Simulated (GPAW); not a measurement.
MgSe (P6_3mc), treated twice.

Symmetry: P6_3mc, No. 186, hexagonal system. The conventional cell has a = 4.221 Å, b = 4.221 Å, c = 6.817 Å, α = 90.00°, β = 90.00°, γ = 120.00°. Nearest to Mg lie 4 Se at 2.57 to 2.58 Å. Nearest to Se lie 4 Mg at 2.57 to 2.58 Å. Farther neighbours and most contacts between anions are not listed.

```xyz
4
Lattice="4.2215 0.0000 0.0000 -2.1107 3.6559 0.0000 0.0000 0.0000 6.8167" Properties=species:S:1:pos:R:3 pbc="T T T"
Mg    2.1107    1.2186    3.3969
Mg    0.0000    2.4373    6.8052
Se    2.1107    1.2186    5.9761
Se    0.0000    2.4373    2.5678
```

The cell and positions are those that the Materials Project relaxed with its own functionals (PBE, PBE+U or r2SCAN), kept fixed. This is not the form that MgSe usually takes at ambient conditions.

The first (GPAW, G0W0 on LDA, PAW, 3×3×2 mesh, 111 bands, screening to 60 eV, Godby-Needs plasmon pole) moved the gap on the mesh from 2.40 eV to 3.74 eV.

Q: What gap does the second give (GPAW, one-shot HSE06 on LDA, PAW, 3×3×2 mesh, static)?

3.54 eV, that is −0.20 eV from the first. A hybrid holds a fixed share of exchange, and no screening is computed.

The 3×3×2 mesh is coarse for this cell, which bears on the long-range parts of exchange and screening.

Wall times in the study that this comes from, which may hold more runs than are used here (GPAW, MgSe, 4 atoms, cutoff 450 eV), all on 4 MPI ranks of Arm Neoverse V1, shared host:

| run | level | k-mesh | bands | screening cutoff | frequencies | wall time |
| --- | --- | --- | --- | --- | --- | --- |
| SCF | LDA | 6×6×4 | – | – | – | 8.9 s |
| states at fixed density | LDA | 3×3×2 | 248 | – | – | 27 s |
| G0W0 | LDA | 3×3×2 | 111 | 60 eV | plasmon pole | 14 s |
| hybrid levels | HSE06 on LDA | 3×3×2 | – | – | – | 2.9 s |

Each time is that of one step. Some steps read the files of earlier runs, which need not all be listed here.

[Paths, hosts, dates, memory and timing lines, banners, echoed tables and standing remarks are left out of the program output.]

[Logs are printed without paths, hosts, clocks, repeated set-up lines and the standing remarks that a program may print on its own settings, such as how far it seeks lower states.]

[Runs of the session that timed out or met a known fault of the program may be left out.]

[Hosts, paths, dates, database ids (printed as entryN), source tags and the programs' standing remarks are cut or masked in the printed files.]
